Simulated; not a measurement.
# Bands by layer and vacuum level of bilayer ZrS3

Aim: the bands that angle-resolved photoemission would see on bilayer ZrS3, and the vacuum level.

Calculated with an electronic-structure code; DFT, PBEsol, plane-wave PAW, default files, scalar-relativistic, in the first sound run; inputs show where later runs differ.

Report form: the programs' logs are mostly left out.

## 1. The structure

Symmetry: P2_1/m, No. 11, monoclinic system. The conventional cell has a = 5.178 Å, b = 3.652 Å, c = 9.198 Å, α = 90.00°, β = 97.42°, γ = 90.00°. Zr has 8 S at 2.61 to 2.74 Å nearest. Nearest to S lie 1 S at 2.06 Å and 2 Zr at 2.62 Å. S has 4 Zr at 2.61 to 2.74 Å nearest. Nearest to S lie 1 S at 2.06 Å and 2 Zr at 2.62 Å. Farther neighbours and most contacts between anions are not listed.

Coordinates:

```cif
data_structure
_symmetry_space_group_name_H-M 'P 1'
_symmetry_Int_Tables_number 1
_cell_length_a 5.1785
_cell_length_b 3.6516
_cell_length_c 9.1979
_cell_angle_alpha 90.000
_cell_angle_beta 97.422
_cell_angle_gamma 90.000
_cell_volume 172.47
loop_
_atom_site_label
_atom_site_type_symbol
_atom_site_fract_x
_atom_site_fract_y
_atom_site_fract_z
_atom_site_occupancy
Zr1 Zr 0.71524 0.25000 0.34821 1
Zr2 Zr 0.28476 0.75000 0.65179 1
S3 S 0.47662 0.75000 0.17619 1
S4 S 0.52338 0.25000 0.82381 1
S5 S 0.76214 0.75000 0.55279 1
S6 S 0.23786 0.25000 0.44721 1
S7 S 0.12574 0.25000 0.82409 1
S8 S 0.87426 0.75000 0.17591 1
```

## 2. The crystal that the slab is cut from

The crystal itself, as given and without relaxation, is the reference for what the surface changes.

Contents of input.yaml:

```yaml
crystal:
  lattice:
    - [5.1784842734, 0.0, 0.0]
    - [0.0, 3.65162466, 0.0]
    - [-1.1882176588, 0.0, 9.120816197]
  atoms:
    - { symbol: Zr, position: [0.71524155, 0.25, 0.34821327] }
    - { symbol: Zr, position: [0.28475845, 0.75, 0.65178673] }
    - { symbol: S, position: [0.47661566, 0.75, 0.17618738] }
    - { symbol: S, position: [0.52338434, 0.25, 0.82381262] }
    - { symbol: S, position: [0.76213642, 0.75, 0.55279375] }
    - { symbol: S, position: [0.23786358, 0.25, 0.44720625] }
    - { symbol: S, position: [0.12573562, 0.25, 0.82409441] }
    - { symbol: S, position: [0.87426438, 0.75, 0.17590559] }
kpoints:
  mp_grid: { grid: [6, 6, 4] }
scf:
  occupations: { method: fermi_dirac, width: 0.02 }
  n_extra_bands: 4
hamiltonian:
  xc: pbesol
  pseudopotentials: { kind: paw }
output:
  forces: true
  stress: true
```

Run with:

```
$ dft run input.yaml --threads 4 --pin off --max-ram 14336MiB --backend cpu --events-out ev --progress --plain --runs-dir out
```

Wall time 4 s (4 threads of Arm Neoverse V2, shared host); peak memory 0.62 GiB.

Numbers from this step:

```yaml
free_energy: -13576.9121 eV
fermi_energy: 7.442 eV
gap_by_band_count: 1.052 eV
symmetry_operations: 4
pressure: -2.369 GPa
```

The largest force, 0.31 eV/Å, shows that the atoms would still move at this level, mesh and basis. At -2.4 GPa the cell is away from the equilibrium volume of this level: left free, it would shrink.

## 3. Relaxing the atoms

System of this step: ZrS3. The cell holds 16 atoms: 12 S and 4 Zr. Cell: a = 5.178 Å, b = 3.652 Å, c = 30.033 Å, α = 90.0°, β = 90.0°, γ = 90.0°. It derives from ZrS3. How the cell was made: sheets cut from a layered crystal; 2 sheets. Regions: L1, 2 atoms (2 S); L2, 1 atom (1 Zr); L3, 1 atom (1 S); mid, 4 atoms (4 S); rest, 8 atoms (5 S and 3 Zr). Vacuum lies along c.

The cut or typed positions aren't at rest, and spectra shift with geometry, so the relaxation comes first. A dispersion term is on, which sets the spacing of the sheets.

Contents of input.yaml:

```yaml
crystal:
  lattice:
    - [5.178484273, 0.0, 0.0]
    - [0.0, 3.65162466, 0.0]
    - [0.0, 0.0, 30.0328272852]
  atoms:
    - { symbol: S, position: [0.70719207, 0.25, 0.750273262] }
    - { symbol: S, position: [0.104905448, 0.25, 0.750187684] }
    - { symbol: Zr, position: [0.905751378, 0.75, 0.6979443] }
    - { symbol: S, position: [0.405843564, 0.75, 0.667880637] }
    - { symbol: S, position: [0.90579807, 0.25, 0.635814253] }
    - { symbol: Zr, position: [0.405890255, 0.25, 0.605750591] }
    - { symbol: S, position: [0.206736185, 0.75, 0.553507207] }
    - { symbol: S, position: [0.604449563, 0.75, 0.553421629] }
    - { symbol: S, position: [0.936644859, 0.25, 0.446578371] }
    - { symbol: S, position: [0.334358237, 0.25, 0.446492793] }
    - { symbol: Zr, position: [0.135204167, 0.75, 0.394249409] }
    - { symbol: S, position: [0.635296352, 0.75, 0.364185747] }
    - { symbol: S, position: [0.135250859, 0.25, 0.332119363] }
    - { symbol: Zr, position: [0.635343044, 0.25, 0.3020557] }
    - { symbol: S, position: [0.436188974, 0.75, 0.249812316] }
    - { symbol: S, position: [0.833902352, 0.75, 0.249726738] }
kpoints:
  mp_grid: { grid: [4, 6, 1] }
scf:
  occupations: { method: fermi_dirac, width: 0.02 }
  n_extra_bands: 13
hamiltonian:
  xc: pbesol
  pseudopotentials: { kind: paw }
  dispersion: d3bj
output:
  forces: true
  write_potential: true
  volumetric_format: []
relax:
  f_tol: 0.03
  max_steps: 45
```

The job ended after 45 s (4 threads; peak memory 1.5 GiB; 2.9 min of CPU time).

The steps of the relaxation:

| step | energy less that of the first step (eV) | largest force component (eV/Å) |
| --- | --- | --- |
| 1 | 0.0000 | 0.2686 |
| 2 | -0.0258 | 0.2834 |
| 3 | -0.1749 | 0.0964 |
| 4 | -0.2081 | 0.1022 |
| 5 | -0.2104 | 0.0875 |
| 6 | -0.2127 | 0.0053 |
| 7 | -0.2127 | 0.0054 |

The run keeps the 4 symmetry operations that it works with, so distortions that break them were not tested.

The atoms that moved most (Å):

| atom | dx | dy | dz | length |
| --- | --- | --- | --- | --- |
| S1 | 0.040 | 0.000 | -0.424 | 0.426 |
| S16 | -0.040 | 0.000 | 0.424 | 0.426 |
| S2 | 0.059 | 0.000 | -0.420 | 0.424 |
| S15 | -0.059 | 0.000 | 0.420 | 0.424 |
| Zr3 | 0.052 | 0.000 | -0.382 | 0.386 |
| Zr14 | -0.052 | 0.000 | 0.382 | 0.386 |
| S5 | 0.052 | 0.000 | -0.353 | 0.357 |
| S12 | -0.052 | 0.000 | 0.353 | 0.357 |

A gap read on the k-mesh alone can miss the band edges.

This step gave:

| Property | Result |
| --- | --- |
| free energy | -27158.3314 eV |
| Fermi energy | 2.396 eV |
| gap on the k-mesh | 1.153 eV |
| ionisation potential, upper face | 6.031 eV |
| upper vacuum level less the lowest empty level (Kohn–Sham affinity) | 4.878 eV |
| ionisation potential, lower face | 6.031 eV |

The relaxation ends 13 meV an atom lower, with a largest force component of 0.0054 eV/Å.

## 4. Bands by layer

The main run: bands along the zone's path, each state's share in the top and middle regions, the DOS and the planar potential.

Contents of input.yaml:

```yaml
crystal:
  lattice:
    - [5.178484273, 0.0, 0.0]
    - [0.0, 3.65162466, 0.0]
    - [0.0, 0.0, 30.0328272852]
  atoms:
    - { symbol: S, position: [0.714915741, 0.25, 0.7361459329] }
    - { symbol: S, position: [0.1163132959, 0.25, 0.7362029797] }
    - { symbol: Zr, position: [0.9158205799, 0.75, 0.6852219688] }
    - { symbol: S, position: [0.4162930273, 0.75, 0.6576019763] }
    - { symbol: S, position: [0.9158426308, 0.25, 0.6240481147] }
    - { symbol: Zr, position: [0.4165423084, 0.25, 0.5964676481] }
    - { symbol: S, position: [0.2110741896, 0.75, 0.5468435072] }
    - { symbol: S, position: [0.6116240916, 0.75, 0.5447278469] }
    - { symbol: S, position: [0.9294703306, 0.25, 0.4552721531] }
    - { symbol: S, position: [0.3300202325, 0.25, 0.4531564928] }
    - { symbol: Zr, position: [0.1245521137, 0.75, 0.4035323519] }
    - { symbol: S, position: [0.6252517913, 0.75, 0.3759518853] }
    - { symbol: S, position: [0.1248013948, 0.25, 0.3423980237] }
    - { symbol: Zr, position: [0.6252738423, 0.25, 0.3147780312] }
    - { symbol: S, position: [0.4247811263, 0.75, 0.2637970203] }
    - { symbol: S, position: [0.8261786811, 0.75, 0.2638540671] }
kpoints:
  mp_grid: { grid: [6, 8, 1] }
scf:
  occupations: { method: fermi_dirac, width: 0.02 }
  n_extra_bands: 18
hamiltonian:
  xc: pbesol
  pseudopotentials: { kind: paw }
output:
  forces: true
  write_potential: true
  volumetric_format: []
  dos:
    projected: true
    de: 0.05
    e_range: [-30, 12]
    method: { smearing: { sigma: 0.12, scheme: gaussian } }
  eigenstates:
    kpoints:
      - [0.5, 0.0, 0.0]
      - [0.4375, 0.0, 0.0]
      - [0.375, 0.0, 0.0]
      - [0.3125, 0.0, 0.0]
      - [0.25, 0.0, 0.0]
      - [0.1875, 0.0, 0.0]
      # [... 28 more points ...]
      - [0.5, 0.1, 0.0]
      - [0.5, 0.05, 0.0]
    e_range: [-8.0, 6.0]
    unfold:
      supercell_matrix: [[1, 0, 0], [0, 1, 0], [0, 0, 1]]
      layers:
        axis: 3
        edges: [0.130659, 0.359175, 0.40462, 0.59538, 0.640823, 0.869389]
```

Wall time 41 s (4 threads); peak memory 2 GiB.

This step gave:

```yaml
free_energy: -27153.7681 eV
fermi_energy: 2.397 eV
gap_on_the_k_mesh: 1.154 eV
zero_of_energy: valence-band maximum
share_of_occupied_states_in_no_projected_shell: 0.0074 of the occupied states in the window
ionisation_potential_upper_face: 6.034 eV
upper_vacuum_level_less_the_lowest_empty_level_kohn_sham_affinity: 4.879 eV
ionisation_potential_lower_face: 6.034 eV
```

A(k,E), total over k along the path and E. Zero: valence-band maximum.

Values in eV⁻¹, 12 rows by 16 columns, each cell a mean:
```
4.1 5.2 7.7 9.2 9.7 9.8 7.8 7.9 7.8 6.1 5.0 6.3 5.5 5.6 5.1 4.1
3.9 4.6 3.6 2.1 1.9 2.8 4.0 3.4 3.5 5.8 5.8 3.8 4.6 5.2 3.9 3.9
6.4 5.0 2.8 2.4 2.9 2.2 0.6 0.4 0.4 0.5 2.5 3.7 3.7 4.0 6.0 6.4
1.9 1.6 2.1 2.4 1.4 0.5 0.3 0.3 0.3 0.3 0.4 0.6 0.7 0.9 1.3 1.9
5.7 6.1 6.6 7.4 5.7 2.8 1.3 0.9 0.8 0.8 0.8 0.8 0.9 1.7 3.7 5.4
3.5 4.9 6.6 6.3 7.8 9.2 7.2 5.2 5.5 6.7 6.5 6.4 6.8 6.7 5.1 3.7
8.6 6.6 4.3 3.9 3.6 3.4 6.0 7.2 6.3 5.1 5.2 5.5 5.1 6.0 7.3 8.7
4.4 3.6 2.3 2.1 2.6 4.2 4.7 6.7 7.6 7.4 8.2 9.5 9.2 6.8 5.4 4.5
6.7 6.7 6.3 5.8 5.9 6.4 6.2 4.6 4.4 5.8 7.3 6.1 6.2 7.9 8.1 6.9
3.2 3.9 4.2 3.4 3.3 3.3 4.7 5.9 6.6 6.1 4.0 3.8 4.0 3.2 2.7 3.2
0.4 0.7 1.9 3.3 3.4 3.1 2.4 1.9 1.3 0.7 0.7 0.7 0.5 0.3 0.3 0.3
0.1 0.2 0.2 0.3 0.3 0.3 0.2 0.2 0.2 0.2 0.2 0.2 0.2 0.1 0.1 0.1
```
Columns: k along the path (Å⁻¹) from 0 to 2.93 (not evenly spaced); rows upwards: E (eV) from -7.11 to 4.20.

A(k,E), top over k along the path and E. Zero: valence-band maximum.

Ten even steps from '0' (0.03 eV⁻¹) to '9' (3.18 eV⁻¹), each cell a mean:
```
4444467888999876555552112333334433344
1223455555555544578778755676654455321
4433432111111234322234664323455322344
1123210000022320000000133100011342111
4553221112222000000000002433333335654
5433332222210000000000000011111222345
0000001111000000000000000000000000000
1111111111100000000000000000000000001
5666677887542110000000000000000123455
4433457778988654444444444333445776544
1224553222356775332345555555554322211
7766422221112457777765444444444456677
7543333333432212332222233333333554467
2321110000113344468876655666665334422
4456444444332223332234569999988775444
5554554333456665544444575544556776655
4345323333444454322224531111134544444
1222343222221123456676443333331001111
0001123444444333333210001111000000000
0000000111110000000000000000000000000
0000000000000000000000000000000000000
0000000000000000000000000000000000000
```
Columns: k along the path (Å⁻¹) from 0 to 2.93 (not evenly spaced); rows upwards: E (eV) from -7.11 to 4.20.

A(k,E), middle over k along the path and E. Zero: valence-band maximum.

Ten even steps from '0' (0.04 eV⁻¹) to '9' (4.38 eV⁻¹), each cell a mean:
```
3333456666677544444442111222222222233
1123454444444444456657644454433343211
3333432111101123321234653222333212333
1123210000012210000000153100011232111
4453111111111000000000003544443335554
5532222222100000000000000122223333455
1000001110000000000000000000000000011
1111111111000000000000000000000000111
6666666655432100000000000000001124566
3333346788877654444443333333445654433
1123443222345563222233444444443222111
5544211111011345666554332222223344555
5432221111221112222222222222223443455
1221000000011223345555555787765324321
4445444444433332222234579999998764444
6665554444444333333333476555444467766
3333322111223432111113531111235653333
2223432111222345666687543333432122222
0011245544444455566532111111000000000
0000001233222111000000000000000000000
0000000000000000000000000000000000000
0000000000000000000000000000000000000
```
Columns: k along the path (Å⁻¹) from 0 to 2.93 (not evenly spaced); rows upwards: E (eV) from -7.11 to 4.20.

Peaks of A(k,E) at the labelled points: for each region the eleven nearest the zero at most, each over 6 % of that point's highest, and the highest may be left out; weight and spread sum the levels within three half widths or 0.3 eV, so near peaks share levels. Peaks of the spectral function, the first 40 of 115 rows:

| point | weight on | E (eV) | A (1/eV) | weight near the peak | rms spread of levels (eV) |
| --- | --- | --- | --- | --- | --- |
| X | total | -4.89 | 3.109 | 3 | 0.194 |
| X | total | -4.47 | 5.999 | 4 | 0.22 |
| X | total | -3.79 | 9.866 | 7 | 0.199 |
| X | total | -3.37 | 8.817 | 7 | 0.2 |
| X | total | -2.33 | 10.74 | 6 | 0.112 |
| X | total | -1.73 | 12.83 | 8 | 0.182 |
| X | total | -0.25 | 10.03 | 7 | 0.162 |
| X | total | 1.65 | 11.9 | 8 | 0.146 |
| X | total | 2.99 | 8.828 | 4 | 0.023 |
| X | total | 3.93 | 7.285 | 4 | 0.08 |
| X | top | -4.49 | 2.011 | 0.982 | 0.114 |
| X | top | -3.77 | 2.526 | 2.001 | 0.206 |
| X | top | -3.37 | 2.444 | 1.957 | 0.204 |
| X | top | -2.33 | 2.828 | 1.476 | 0.099 |
| X | top | -1.73 | 3.232 | 1.948 | 0.175 |
| X | top | -0.25 | 2.648 | 1.86 | 0.152 |
| X | top | 1.65 | 3.447 | 1.993 | 0.1 |
| X | top | 2.99 | 2.235 | 1.004 | 0.015 |
| X | top | 3.93 | 1.94 | 1 | 0.066 |
| X | middle | -4.29 | 1.681 | 1.368 | 0.25 |
| X | middle | -3.81 | 3.6 | 2.22 | 0.151 |
| X | middle | -3.49 | 3.104 | 3.005 | 0.212 |
| X | middle | -2.37 | 2.648 | 1.565 | 0.122 |
| X | middle | -1.73 | 3.289 | 2.166 | 0.194 |
| X | middle | -0.81 | 1.629 | 0.782 | 0.181 |
| X | middle | -0.25 | 3.263 | 2.338 | 0.15 |
| X | middle | 1.61 | 3.193 | 2.823 | 0.196 |
| X | middle | 2.99 | 2.581 | 1.176 | 0.028 |
| X | middle | 3.89 | 1.971 | 1.149 | 0.09 |
| Γ | total | -4.61 | 3.549 | 3 | 0.175 |
| Γ | total | -4.23 | 5.994 | 4 | 0.208 |
| Γ | total | -3.45 | 8.715 | 5 | 0.097 |
| Γ | total | -2.01 | 6.788 | 4 | 0.11 |
| Γ | total | -0.55 | 13.14 | 11 | 0.205 |
| Γ | total | -0.23 | 11.48 | 12 | 0.221 |
| Γ | total | 1.17 | 4.918 | 2 | 0.015 |
| Γ | total | 1.71 | 4.851 | 2 | 0.012 |
| Γ | total | 3.45 | 7.996 | 8 | 0.241 |
| Γ | total | 3.89 | 11.43 | 12 | 0.269 |
| Γ | total | 4.19 | 12.97 | 10 | 0.173 |

The DOS has structure finer than the step of the table below, so its rows give means over 2 eV, whole bins alone (the curve runs from -28.5 to 3.96 eV). Peaks (eV: height): total -26.5: 60.9, -14.4: 18.6, -3.7: 20.0, -0.7: 20.9; S 3p -4.8: 8.76, -3.7: 15.5, -1.8: 10.8, -0.7: 16.4; S 3s -14.4: 14.0, -11.4: 10.3, -10.4: 9.05, -10.0: 9.17; Zr 4d -3.4: 3.40, -0.7: 3.84, 3.4: 13.1, 3.8: 10.3; Zr 5s -14.5: 1.28, -12.1: 0.819, -4.8: 0.881, -3.8: 0.373.

* holds the states left over by the projection beside any projected weight of its own. Table of DOS by E, zero at the valence-band maximum; means over each step; values in states/eV/cell:

| E (eV) | total | S 3p | S 3s | Zr 4d | Zr 5s | Zr 5p* | Zr 4p |
| --- | --- | --- | --- | --- | --- | --- | --- |
| -26 | 12.0 | 0.196 | 0.0666 | 0.00886 | 0.0114 | 0 | 11.7 |
| -24 | 0 | 0 | 0 | 0 | 0 | 0 | 0 |
| -22 | 0 | 0 | 0 | 0 | 0 | 0 | 0 |
| -20 | 0 | 0 | 0 | 0 | 0 | 0 | 0 |
| -18 | 0 | 0 | 0 | 0 | 0 | 0 | 0 |
| -16 | 0.0571 | 0.00515 | 0.0411 | 9.5e-4 | 0.00911 | 5.5e-4 | 0 |
| -14 | 3.94 | 0.468 | 2.94 | 0.184 | 0.274 | 0.0576 | 0 |
| -12 | 4.00 | 0.104 | 3.23 | 0.360 | 0.252 | 0.0510 | 0 |
| -10 | 4.00 | 0.377 | 3.32 | 0.282 | 0.00253 | 0.0136 | 0 |
| -8 | 0 | 0 | 0 | 0 | 0 | 0 | 0 |
| -6 | 1.76 | 1.42 | 0.100 | 0.144 | 0.0816 | 0.0223 | 0 |
| -4 | 12.5 | 9.63 | 0.616 | 1.69 | 0.348 | 0.258 | 0 |
| -2 | 11.0 | 8.66 | 0.156 | 1.93 | 0.0646 | 0.191 | 0 |
| 0 | 6.69 | 5.36 | 0.0667 | 1.12 | 0.0417 | 0.0971 | 0 |
| 2 | 5.42 | 2.08 | 0.183 | 2.78 | 0.0606 | 0.308 | 0 |

Sums over each group's atoms; a table of it gives point samples, which can step over narrow peaks. The DOS of the group by E, zero at the valence-band maximum; 7 of 14 lines; values in states/eV:

| E (eV) | other layers: S 3p | middle: S 3p | other layers: Zr 4d | layer 1: S 3p | other layers: S 3s | layer 3: S 3p | middle: S 3s |
| --- | --- | --- | --- | --- | --- | --- | --- |
| -28 | 0 | 0 | 0 | 0 | 0 | 0 | 0 |
| -26 | 0.00190 | 7.6e-4 | 9.4e-5 | 3.2e-4 | 3.9e-4 | 4.8e-4 | 1.8e-4 |
| -24 | 0 | 0 | 0 | 0 | 0 | 0 | 0 |
| -22 | 0 | 0 | 0 | 0 | 0 | 0 | 0 |
| -20 | 0 | 0 | 0 | 0 | 0 | 0 | 0 |
| -18 | 0 | 0 | 0 | 0 | 0 | 0 | 0 |
| -16 | 0 | 0 | 0 | 0 | 0 | 0 | 0 |
| -14 | 0.0111 | 0.00673 | 0.00909 | 0.0109 | 0.0588 | 4.4e-5 | 0.0360 |
| -12 | 0.0753 | 0.0670 | 0.213 | 0.0298 | 3.09 | 0.0156 | 0.127 |
| -10 | 0.173 | 0.267 | 0.402 | 0.151 | 1.86 | 0.00838 | 3.36 |
| -8 | 0 | 0 | 0 | 0 | 0 | 0 | 0 |
| -6 | 0.00627 | 0.0328 | 0.00482 | 0.00367 | 4.4e-4 | 0.00127 | 0.00262 |
| -4 | 5.21 | 3.02 | 1.46 | 2.25 | 0.258 | 1.01 | 0.312 |
| -2 | 4.85 | 2.02 | 1.44 | 0.979 | 0.0323 | 1.24 | 0.0665 |
| 0 | 1.03 | 1.12 | 0.327 | 0.343 | 0.00721 | 0.235 | 0.00983 |
| 2 | 0.571 | 1.14 | 2.13 | 0.361 | 0.0516 | 0.0692 | 0.0591 |

Simulated valence spectra by photon energy, shown to 13 eV, since a deeper line would dwarf them at some energies; the 100 % can be that line's tail at the edge; this run's widths, added to any smearing of the DOS itself: Gaussian 0.1 eV, Lorentzian 0.1 eV. Intensity against binding energy, zero at the valence-band maximum; values in % of the maximum within 13 eV:

| binding energy (eV) | 21.2 eV | 150 eV | 1486.7 eV | 8047.8 eV |
| --- | --- | --- | --- | --- |
| -1.0 | 0.813 | 0.843 | 0.473 | 0.136 |
| -0.5 | 1.68 | 1.73 | 0.934 | 0.235 |
| 0.0 | 17.3 | 17.9 | 9.26 | 1.89 |
| 0.5 | 71.2 | 71.5 | 36.9 | 7.81 |
| 1.0 | 72.1 | 72.4 | 38.3 | 8.40 |
| 1.5 | 60.3 | 58.0 | 31.9 | 6.93 |
| 2.0 | 58.4 | 57.0 | 31.0 | 6.66 |
| 2.5 | 51.7 | 48.6 | 28.2 | 6.88 |
| 3.0 | 46.7 | 48.4 | 27.5 | 8.41 |
| 3.5 | 86.8 | 89.1 | 51.8 | 16.7 |
| 4.0 | 71.0 | 80.0 | 44.1 | 15.9 |
| 4.5 | 38.2 | 47.8 | 26.4 | 11.9 |
| 5.0 | 38.3 | 47.4 | 27.0 | 12.6 |
| 5.5 | 12.3 | 15.4 | 8.94 | 3.91 |
| 6.0 | 1.38 | 1.69 | 1.08 | 0.523 |
| 6.5 | 0.614 | 0.802 | 0.578 | 0.330 |
| 7.0 | 0.401 | 0.577 | 0.481 | 0.317 |
| 7.5 | 0.291 | 0.492 | 0.479 | 0.358 |
| 8.0 | 0.224 | 0.486 | 0.552 | 0.458 |
| 8.5 | 0.179 | 0.575 | 0.750 | 0.671 |
| 9.0 | 0.147 | 0.899 | 1.30 | 1.23 |
| 9.5 | - | 3.28 | 4.96 | 4.85 |
| 10.0 | - | 52.0 | 82.3 | 81.5 |
| 10.5 | - | 55.3 | 85.7 | 83.9 |
| 11.0 | - | 6.61 | 12.1 | 12.0 |
| 11.5 | - | 49.1 | 94.9 | 95.2 |
| 12.0 | - | 25.6 | 49.2 | 52.2 |
| 12.5 | - | 3.22 | 6.02 | 6.38 |

Maxima picked by a test of local sharpness, so broad peaks and shoulders can be missing; peaks within 0.45 eV of a curve's cut are left out. Valence peaks, by row:

| photon energy (eV) | binding energy (eV) | height (% of the maximum within 13 eV) | main shell | its share (%) |
| --- | --- | --- | --- | --- |
| 21.2 | 4.813 | 43.06 | S 3p | 75.15 |
| 21.2 | 3.713 | 89.59 | S 3p | 64.05 |
| 21.2 | 2.763 | 56.18 | S 3p | 55.79 |
| 21.2 | 2.213 | 54.08 | S 3p | 60.52 |
| 21.2 | 1.813 | 67.44 | S 3p | 59.02 |
| 21.2 | 1.363 | 61.02 | S 3p | 60.99 |
| 21.2 | 0.7632 | 100 | S 3p | 59.44 |
| 150 | 26.56 | 147 | Zr 4p | 95.48 |
| 150 | 14.46 | 90.3 | S 3s | 84.54 |
| 150 | 11.46 | 51.64 | S 3s | 92.01 |
| 150 | 10.46 | 59.41 | S 3s | 86.01 |
| 150 | 10.06 | 55.73 | S 3s | 89.66 |
| 150 | 4.763 | 54.64 | S 3p | 88.78 |
| 150 | 3.763 | 100 | S 3p | 88.12 |
| 150 | 2.813 | 52.94 | S 3p | 87.69 |
| 150 | 2.213 | 53.11 | S 3p | 90.1 |
| 150 | 1.813 | 64.79 | S 3p | 90.44 |
| 150 | 1.313 | 59.97 | S 3p | 91.01 |
| 150 | 0.7632 | 99.2 | S 3p | 90.65 |
| 1487 | 26.51 | 1154 | Zr 4p | 99.59 |
| 1487 | 14.46 | 137.3 | S 3s | 92.55 |
| 1487 | 11.46 | 100 | S 3s | 93.26 |
| 1487 | 10.46 | 91.36 | S 3s | 93.57 |
| 1487 | 10.06 | 88.6 | S 3s | 94.92 |
| 1487 | 4.813 | 30.27 | S 3p | 59.37 |
| 1487 | 3.713 | 55.35 | S 3p | 56.63 |
| 1487 | 2.813 | 30.84 | S 3p | 56.32 |
| 1487 | 2.263 | 29.37 | S 3p | 62 |
| 1487 | 1.813 | 35.39 | S 3p | 62.82 |
| 1487 | 1.363 | 32.47 | S 3p | 64.3 |
| 1487 | 0.7632 | 52.22 | S 3p | 62.55 |
| 8048 | 26.51 | 993.1 | Zr 4p | 99.66 |
| 8048 | 14.46 | 137.8 | S 3s | 95.27 |
| 8048 | 11.46 | 100 | S 3s | 97.93 |
| 8048 | 10.46 | 89.39 | S 3s | 98.87 |
| 8048 | 10.06 | 87.78 | S 3s | 99.14 |
| 8048 | 4.813 | 14.3 | S 3s | 42.37 |
| 8048 | 3.763 | 19.4 | S 3s | 52.27 |
| 8048 | 1.813 | 7.383 | S 3p | 50.11 |
| 8048 | 0.7632 | 11.3 | S 3p | 47.88 |

The planar mean, electrostatic potential oscillates, so the rows of the table below give means over windows of 2.22 Å about each position, cut where the curve ends. Its maxima inside the range that stand out by 2 % of the span (Å: eV): 8.8: -2.71, 10.6: -4.13, 12.8: -2.86, 15.0: 4.90, 17.2: -2.86, 19.5: -4.13, 21.3: -2.71. Its minima: 8.1: -6.83, 9.7: -7.98, 11.8: -7.99, 13.5: -6.85, 16.5: -6.85, 18.2: -7.99, 20.3: -7.98, 22.0: -6.83.

From the valence-band maximum. The planar mean, electrostatic potential by z; means over each step:

| z (Å) | planar mean, electrostatic potential (eV) |
| --- | --- |
| 1.11 | 6.03 |
| 3.33 | 6.03 |
| 5.55 | 5.91 |
| 7.77 | -2.52 |
| 9.99 | -5.53 |
| 12.21 | -5.54 |
| 14.43 | -0.189 |
| 16.65 | -4.23 |
| 18.87 | -5.61 |
| 21.09 | -5.78 |
| 23.31 | 2.61 |
| 25.53 | 6.03 |
| 27.75 | 6.03 |

(Continued in part 2 of 2.)

[Logs are printed without paths, hosts, clocks, repeated set-up lines and the standing remarks that a program may print on its own settings, such as how far it seeks lower states.]

[Hosts, paths, dates, database ids (printed as entryN), source tags and the programs' standing remarks are cut or masked in the printed files.]

[Maps of the electrostatic potential energy from the program leave out the sawtooth potential of an applied field or a dipole correction, so their vacuum need not be flat; work functions include it.]
